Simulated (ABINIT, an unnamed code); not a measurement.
**AlBiO3 (R3c): one start, several treatments of the self-energy**

How much does the gap of AlBiO3 (R3c) depend on the approximation to the self-energy?

Main program and level: ABINIT 10.8.3; LDA and many-body steps on it, plane waves.

### 1. Starting point

The structure is trigonal, space group R3c (No. 161). The conventional cell has a = 5.415 Å, b = 5.415 Å, c = 13.429 Å, α = 90.00°, β = 90.00°, γ = 120.00°. Al has 6 O at 1.90 to 2.00 Å nearest. Nearest to Bi lie 6 O at 2.35 to 2.48 Å. O has 2 Al at 1.90 to 2.00 Å and 2 Bi at 2.35 to 2.48 Å nearest. Farther neighbours and most contacts between anions are not listed.

The cell and positions are those that the Materials Project relaxed with its own functionals (PBE, PBE+U or r2SCAN), kept fixed. Spin-orbit coupling is left out unless a step names it.

### 2. Empty states on the mesh, 2×2×2 mesh, 250 bands

This step: ABINIT 10.8.3; DFT, LDA, plane waves, norm-conserving pseudopotentials.

The sums over transitions need many empty states on a uniform mesh; this step solves for them.

run.abi reads:

```
acell 3*1.0 Angstrom
rprim 
  2.707567034593 1.563214556293 4.476274562592
  -2.707567034593 1.563214556293 4.476274562592
  0.000000000000 -3.126429112520 4.476274562616
ntypat 3
znucl 13 83 8
natom 10
typat 1 1 2 2 3 3 3 3 3 3
xred 
  0.278610000000 0.278610000000 0.278610000000
  0.778610000000 0.778610000000 0.778610000000
  0.005585000000 0.005585000000 0.005585000000
  0.505585000000 0.505585000000 0.505585000000
  0.549875000000 0.084381000000 0.985051000000
  0.049875000000 0.485051000000 0.584381000000
  0.985051000000 0.549875000000 0.084381000000
  0.485051000000 0.584381000000 0.049875000000
  0.584381000000 0.049875000000 0.485051000000
  0.084381000000 0.985051000000 0.549875000000
pp_dirpath "pseudos"
pseudos "Al.upf, Bi.upf, O.upf"
ecut 42
ngkpt 2 2 2
nshiftk 1
shiftk 0 0 0
kptopt 1
chksymbreak 0
iscf -2
irdden 1
istwfk *1
nband 250
nbdbuf 22
tolwfr 1e-09
nstep 60
prtvol 0
indata_prefix "in"
outdata_prefix "out"
tmpdata_prefix "tmp"
```

Command:

```bash
$ OMP_NUM_THREADS=1 mpirun -n 4 abinit run.abi > log
```

Numbers of over 12 decimals in the logs are rounded to 6 here.

What it wrote:

```text
.Version 10.8.3 of ABINIT. v10.8.2 released Aug 2026.

 Symmetries : space group R3 c (#161); Bravais hR (rhombohedral)
[... echo of the input left out ...]
== DATASET  1 ==================================================================
-   mpi_nproc: 4, omp_nthreads: 1 (-1 if OMP is not activated)

--- !DatasetInfo
iteration_state: {dtset: 1, }
dimensions: {natom: 10, nkpt: 4, mband: 250, nsppol: 1, nspinor: 1, nspden: 1, mpw: 9984, }
cutoff_energies: {ecut:  42.0, pawecutdg:  -1.0, }
[...]
2.94009    2.94009    2.96502    2.97120    2.97120    2.98115    3.01255    3.01255
   3.02429    3.05985    3.05991    3.06886    3.07610    3.08642    3.08740    3.10545
   3.10754    3.11941
 prteigrs : prtvol=0 or 1, do not print more k-points.

== END DATASET(S) ==============================================================
================================================================================

 -outvars: echo values of variables after computation  --------
            nband         250
             nkpt           4
          spgroup         161
 [... the other variables as echoed above ...]

 Calculation completed.
```

Run time: 2.3 min. Hardware: 4 MPI ranks of Arm Neoverse V1, shared host; peak memory 0.53 GiB.

This step gave:

```yaml
gap: 2.979 eV
k_of_the_valence_top: 0.5, 0.5, 0
k_of_the_conduction_bottom: 0.5, 0.5, 0
least_direct_gap: 2.979 eV
k_points_computed: 4
lowest_point_of_the_top_converged_band_above_the_valence_top: 69.3371 eV
```

On this mesh the gap is 2.979 eV.

The density comes from a self-consistent run that is not shown.

### 3. Screening, 2×2×2 mesh, 119 bands, screening to 114.3 eV

The RPA dielectric matrix is built and inverted for each q.

This step: RPA screening on LDA, plane waves, norm-conserving pseudopotentials.

run.abi: that of step 2 with these lines changed.

```diff
@@ -28,10 +28,11 @@
 chksymbreak 0
-iscf -2
-irdden 1
 istwfk *1
-nband 250
-nbdbuf 22
-tolwfr 1e-09
-nstep 60
-prtvol 0
+occopt 1
+irdwfk 1
+optdriver 3
+nband 119
+ecuteps 4.2
+inclvkb 2
+awtr 1
+symchi 1
 indata_prefix "in"
```

What it wrote:

```text
.Version 10.8.3 of ABINIT. v10.8.2 released Aug 2026.

 Symmetries : space group R3 c (#161); Bravais hR (rhombohedral)
[... echo of the input left out ...]
== DATASET  1 ==================================================================
-   mpi_nproc: 4, omp_nthreads: 1 (-1 if OMP is not activated)

--- !DatasetInfo
iteration_state: {dtset: 1, }
dimensions: {natom: 10, nkpt: 4, mband: 119, nsppol: 1, nspinor: 1, nspden: 1, mpw: 9984, }
cutoff_energies: {ecut:  42.0, pawecutdg:  -1.0, }
electrons: {nelect:   8.80000000E+01, charge:   0.00000000E+00, occopt:   1.00000000E+00, tsmear:   1.00000000E-02, }

 SCREENING: Calculation of the susceptibility and dielectric matrices

 Based on a program developped by R.W. Godby, V. Olevano, G. Onida, and L. Reining.
 Incorporated in ABINIT by V. Olevano, G.-M. Rignanese, and M. Torrent.
.Using double precision arithmetic ; gwpc =  8

[... cell and pseudopotentials left out ...]
--------------------------------------------------------------------------------

 ==== K-mesh for the wavefunctions ====
 Number of points in the irreducible wedge :     4
[... list of points left out ...]
 Together with  6 symmetry operations and time-reversal symmetry
 yields     8 points in the full Brillouin Zone.

 ==== Q-mesh for the screening function ====
 Number of points in the irreducible wedge :     4
[... list of points left out ...]
 Together with  6 symmetry operations and time-reversal symmetry
 yields     8 points in the full Brillouin Zone.

 setmesh: FFT mesh size selected  =    40x   40x   40
          total number of points  =        64000

 vcoul_init : cutoff-mode = AUXILIARY_FUNCTION
 q-points for optical limit:   1
     1)      0.000010    0.000020    0.000030

- screening: taking advantage of time-reversal symmetry
- Maximum band index for partially occupied states nbvw = 44
- Remaining bands to be divided among processors   nbcw = 75
- Number of bands treated by each node ~18

 Number of electrons calculated from density =   88.0000; Expected =   88.0000
 average of density, n =  0.114715
 r_s =    1.2767
 omega_plasma =   32.6712 [eV]

 calculating chi0 at frequencies [eV] :
  1    0.000000E+00    0.000000E+00
  2    0.000000E+00    3.267125E+01

--------------------------------------------------------------------------------
  q-point number  1        q = ( 0.000000, 0.000000, 0.000000) [r.l.u.]
--------------------------------------------------------------------------------
[... chi0 elements left out ...]
 For q-point:  0.000010 0.000020 0.000030
  dielectric constant =   7.6080
  dielectric constant without local fields =   8.4436

  Average fulfillment of the sum rule on Im[epsilon] for q-point    1 :     40.56  [%]
[... wings left out ...]
  q-point number  2        q = ( 0.500000, 0.000000, 0.000000) [r.l.u.]
--------------------------------------------------------------------------------
[... chi0 elements left out ...]
  Average fulfillment of the sum rule on Im[epsilon] for q-point    2 :     48.55  [%]

 [... 2 further q-points ...]
```

Elapsed: 61 s, on 4 MPI ranks; peak memory 1.8 GiB; 4.1 min of CPU time.

This step gave:

```
ε∞ with local fields, on this mesh, along the program's q direction : 7.608
the same without local fields                                       : 8.444
plasma frequency                                                    : 32.67 eV
plane waves in the screening matrix                                 : 331
```

Local fields lower ε∞ by 10 %. On a Γ-centred mesh this coarse the value itself is usually too large, while a short band sum pulls it down.

### 4. G0W0, Godby-Needs plasmon pole

The self-energy is evaluated for the states that the input lists, and the levels follow from it, in one-shot runs by the linearised quasiparticle equation.

This step: G0W0 on LDA, plane waves, norm-conserving pseudopotentials.

run.abi: that of step 3 with these lines changed.

```diff
@@ -31,8 +31,17 @@
 irdwfk 1
-optdriver 3
+optdriver 4
 nband 119
+gwcalctyp 0
+ecutsigx 42
+symsigma 1
+nkptgw 2
+kptgw 
+  0.5000000000 0.5000000000 0.0000000000
+  0.0000000000 0.0000000000 0.0000000000
+bdgw 
+  43 46
+  42 46
 ecuteps 4.2
-inclvkb 2
-awtr 1
-symchi 1
+irdscr 1
+ppmodel 1
 indata_prefix "in"
```

What it wrote:

```text
.Version 10.8.3 of ABINIT. v10.8.2 released Aug 2026.

 Symmetries : space group R3 c (#161); Bravais hR (rhombohedral)
[... echo of the input left out ...]
== DATASET  1 ==================================================================
-   mpi_nproc: 4, omp_nthreads: 1 (-1 if OMP is not activated)

--- !DatasetInfo
iteration_state: {dtset: 1, }
dimensions: {natom: 10, nkpt: 4, mband: 119, nsppol: 1, nspinor: 1, nspden: 1, mpw: 9984, }
cutoff_energies: {ecut:  42.0, pawecutdg:  -1.0, }
electrons: {nelect:   8.80000000E+01, charge:   0.00000000E+00, occopt:   1.00000000E+00, tsmear:   1.00000000E-02, }

 SIGMA: Calculation of the GW corrections

 Based on a program developped by R.W. Godby, V. Olevano, G. Onida, and L. Reining.
 Incorporated in ABINIT by V. Olevano, G.-M. Rignanese, and M. Torrent.
.Using double precision arithmetic ; gwpc =  8

[... cell and pseudopotentials left out ...]
--------------------------------------------------------------------------------

 ==== K-mesh for the wavefunctions ====
 Number of points in the irreducible wedge :     4
[... list of points left out ...]
 Together with  6 symmetry operations and time-reversal symmetry
 yields     8 points in the full Brillouin Zone.

 ==== Q-mesh for screening function ====
 Number of points in the irreducible wedge :     4
[... list of points left out ...]
 Together with  6 symmetry operations and time-reversal symmetry
 yields     8 points in the full Brillouin Zone.

 vcoul_init : cutoff-mode = AUXILIARY_FUNCTION
 q-points for optical limit:   1
     1)      0.000010    0.000020    0.000030
 setmesh: FFT mesh size selected  =    64x   64x   64
          total number of points  =       262144

 Number of electrons calculated from density =   88.0000; Expected =   88.0000
 average of density, n =  0.114715
 r_s =    1.2767
 omega_plasma =   32.6712 [eV]

 === KS Band Gaps ===
  >>>> For spin  1
   Minimum direct gap =   2.9794 [eV], located at k-point      :   0.5000  0.5000  0.0000
   Fundamental gap    =   2.9794 [eV], Top of valence bands at :   0.5000  0.5000  0.0000
                                       Bottom of conduction at :   0.5000  0.5000  0.0000
 SIGMA fundamental parameters:
 PLASMON POLE MODEL  1
 number of plane-waves for SigmaX                 9913
 number of plane-waves for SigmaC and W            331
 number of plane-waves for wavefunctions          9913
 number of bands                                   119
 number of independent spin polarizations            1
 number of spinorial components                      1
 number of k-points in IBZ                           4
 number of q-points in IBZ                           4
 number of symmetry operations                       6
 number of k-points in BZ                            8
 number of q-points in BZ                            8
 number of frequencies for dSigma/dE                 9
 frequency step for dSigma/dE [eV]                0.25
 number of omega for Sigma on real axis              0
 max omega for Sigma on real axis  [eV]           0.00
 zcut for avoiding poles [eV]                     0.10

 EPSILON^-1 parameters (SCR file):
 dimension of the eps^-1 matrix on file            331
 dimension of the eps^-1 matrix used               331
 number of plane-waves for wavefunctions          9913
 number of bands                                   119
 number of q-points in IBZ                           4
 number of frequencies                               2
 number of real frequencies                          1
 number of imag frequencies                          1

 matrix elements of self-energy operator (all in [eV])

 Perturbative Calculation

--- !SelfEnergy_ee
iteration_state: {dtset: 1, }
kpoint     : [   0.500,    0.500,    0.000, ]
spin       : 1
KS_gap     :    2.979
QP_gap     :    3.944
Delta_QP_KS:    0.964
data: !SigmaeeData |
     Band     E0 <VxcDFT>   SigX SigC(E0)      Z dSigC/dE  Sig(E)    E-E0       E
       43   7.073 -19.255 -23.644   4.850   0.786  -0.272 -18.893   0.362   7.436
       44   7.675 -19.286 -22.774   4.109   0.796  -0.256 -18.792   0.494   8.169
       45  10.654 -14.413 -10.190  -2.480   0.837  -0.195 -12.954   1.459  12.113
       46  12.364 -13.689  -8.621  -3.051   0.842  -0.188 -11.990   1.698  14.062

--- !SelfEnergy_ee
iteration_state: {dtset: 1, }
kpoint     : [   0.000,    0.000,    0.000, ]
spin       : 1
KS_gap     :    6.254
QP_gap     :    7.795
Delta_QP_KS:    1.541
data: !SigmaeeData |
     Band     E0 <VxcDFT>   SigX SigC(E0)      Z dSigC/dE  Sig(E)    E-E0       E
       42   7.407 -19.937 -24.560   5.105   0.783  -0.278 -19.560   0.377   7.784
       43   7.407 -19.937 -24.560   5.105   0.783  -0.278 -19.560   0.377   7.784
       44   7.558 -19.529 -23.909   4.870   0.785  -0.274 -19.145   0.385   7.943
       45  13.812 -15.512 -10.176  -3.016   0.830  -0.205 -13.586   1.926  15.738
       46  13.812 -15.512 -10.176  -3.016   0.830  -0.205 -13.586   1.926  15.738

== END DATASET(S) ==============================================================
================================================================================

 -outvars: echo values of variables after computation  --------
           etotal      0.0000000000E+00
            nband         119
             nkpt           4
          spgroup         161
 [... the other variables as echoed above ...]

 Calculation completed.
```

The job ended after 13 s (4 MPI ranks; peak memory 1.4 GiB).

This step gave:

```yaml
g0w0_gap_on_the_points_computed: 3.944 eV
starting_gap_on_the_mesh: 2.979 eV
k_of_the_valence_top: 0.5, 0.5, 0
k_of_the_conduction_bottom: 0.5, 0.5, 0
z_at_the_valence_top: 0.796
z_at_the_conduction_bottom: 0.837
least_direct_g0w0_gap_on_the_computed_points: 3.944 eV
```

The gap on the mesh goes from 2.98 eV to 3.94 eV, a correction of +0.96 eV.

### 5. G0W0, Hybertsen-Louie plasmon pole

run.abi: that of step 4 with these lines changed.

```diff
@@ -45,3 +45,3 @@
 irdscr 1
-ppmodel 1
+ppmodel 2
 indata_prefix "in"
```

What it wrote:

```text
.Version 10.8.3 of ABINIT. v10.8.2 released Aug 2026.

 Symmetries : space group R3 c (#161); Bravais hR (rhombohedral)
[... echo of the input left out ...]
== DATASET  1 ==================================================================
-   mpi_nproc: 4, omp_nthreads: 1 (-1 if OMP is not activated)

--- !DatasetInfo
iteration_state: {dtset: 1, }
dimensions: {natom: 10, nkpt: 4, mband: 119, nsppol: 1, nspinor: 1, nspden: 1, mpw: 9984, }
cutoff_energies: {ecut:  42.0, pawecutdg:  -1.0, }
electrons: {nelect:   8.80000000E+01, charge:   0.00000000E+00, occopt:   1.00000000E+00, tsmear:   1.00000000E-02, }

 SIGMA: Calculation of the GW corrections

 Based on a program developped by R.W. Godby, V. Olevano, G. Onida, and L. Reining.
 Incorporated in ABINIT by V. Olevano, G.-M. Rignanese, and M. Torrent.
.Using double precision arithmetic ; gwpc =  8

[... cell and pseudopotentials left out ...]
--------------------------------------------------------------------------------

 ==== K-mesh for the wavefunctions ====
 Number of points in the irreducible wedge :     4
[... list of points left out ...]
 Together with  6 symmetry operations and time-reversal symmetry
 yields     8 points in the full Brillouin Zone.

 ==== Q-mesh for screening function ====
 Number of points in the irreducible wedge :     4
[... list of points left out ...]
 Together with  6 symmetry operations and time-reversal symmetry
 yields     8 points in the full Brillouin Zone.

 vcoul_init : cutoff-mode = AUXILIARY_FUNCTION
 q-points for optical limit:   1
     1)      0.000010    0.000020    0.000030
 setmesh: FFT mesh size selected  =    64x   64x   64
          total number of points  =       262144

 Number of electrons calculated from density =   88.0000; Expected =   88.0000
[...]
number of omega for Sigma on real axis              0
 max omega for Sigma on real axis  [eV]           0.00
 zcut for avoiding poles [eV]                     0.10

 EPSILON^-1 parameters (SCR file):
 dimension of the eps^-1 matrix on file            331
 dimension of the eps^-1 matrix used               331
 number of plane-waves for wavefunctions          9913
 number of bands                                   119
 number of q-points in IBZ                           4
 number of frequencies                               2
 number of real frequencies                          1
 number of imag frequencies                          1

 matrix elements of self-energy operator (all in [eV])

 Perturbative Calculation

--- !SelfEnergy_ee
iteration_state: {dtset: 1, }
kpoint     : [   0.500,    0.500,    0.000, ]
spin       : 1
KS_gap     :    2.979
QP_gap     :    4.079
Delta_QP_KS:    1.099
data: !SigmaeeData |
     Band     E0 <VxcDFT>   SigX SigC(E0)      Z dSigC/dE  Sig(E)    E-E0       E
       43   7.073 -19.255 -23.644   4.505   0.863  -0.158 -19.156   0.100   7.173
       44   7.675 -19.286 -22.774   3.813   0.867  -0.153 -19.005   0.282   7.956
       45  10.654 -14.413 -10.190  -2.663   0.885  -0.130 -13.032   1.381  12.035
[...]
--- !SelfEnergy_ee
iteration_state: {dtset: 1, }
kpoint     : [   0.000,    0.000,    0.000, ]
spin       : 1
KS_gap     :    6.254
QP_gap     :    8.118
Delta_QP_KS:    1.864
data: !SigmaeeData |
     Band     E0 <VxcDFT>   SigX SigC(E0)      Z dSigC/dE  Sig(E)    E-E0       E
[...]
45  13.812 -15.512 -10.176  -3.067   0.883  -0.132 -13.508   2.004  15.816
       46  13.812 -15.512 -10.176  -3.067   0.883  -0.132 -13.508   2.004  15.816

== END DATASET(S) ==============================================================
================================================================================

 -outvars: echo values of variables after computation  --------
           etotal      0.0000000000E+00
            nband         119
             nkpt           4
          spgroup         161
 [... the other variables as echoed above ...]

 Calculation completed.
```

Elapsed: 13 s, on 4 MPI ranks; peak memory 1.4 GiB.

This step gave:

```yaml
g0w0_gap_on_the_points_computed: 4.079 eV
starting_gap_on_the_mesh: 2.979 eV
k_of_the_valence_top: 0.5, 0.5, 0
k_of_the_conduction_bottom: 0.5, 0.5, 0
z_at_the_valence_top: 0.867
z_at_the_conduction_bottom: 0.885
least_direct_g0w0_gap_on_the_computed_points: 4.079 eV
```

Against G0W0 in ABINIT (2×2×2 mesh, 119 bands, screening to 114.3 eV, Godby-Needs plasmon pole), the gap moves by +0.135 eV.

(Part 1 of 2 ends here.)

[Paths, hosts, dates, memory and timing lines, banners, echoed tables and standing remarks are left out of the program output.]

[Logs are printed without paths, hosts, clocks, repeated set-up lines and the standing remarks that a program may print on its own settings, such as how far it seeks lower states.]

[Runs of the session that timed out or met a known fault of the program may be left out.]

[Hosts, paths, dates, database ids (printed as entryN), source tags and the programs' standing remarks are cut or masked in the printed files.]

[G0W0 gaps are taken among the corrected bands and points alone; a level outside them can change the order at an edge.]

[Where the unnamed code stands beside ABINIT at settings called matched, ABINIT's density can come from a denser mesh and the files from another edition; pairs whose starting gaps differed by over 0.03 eV were left out, so agreement reads better than it is.]
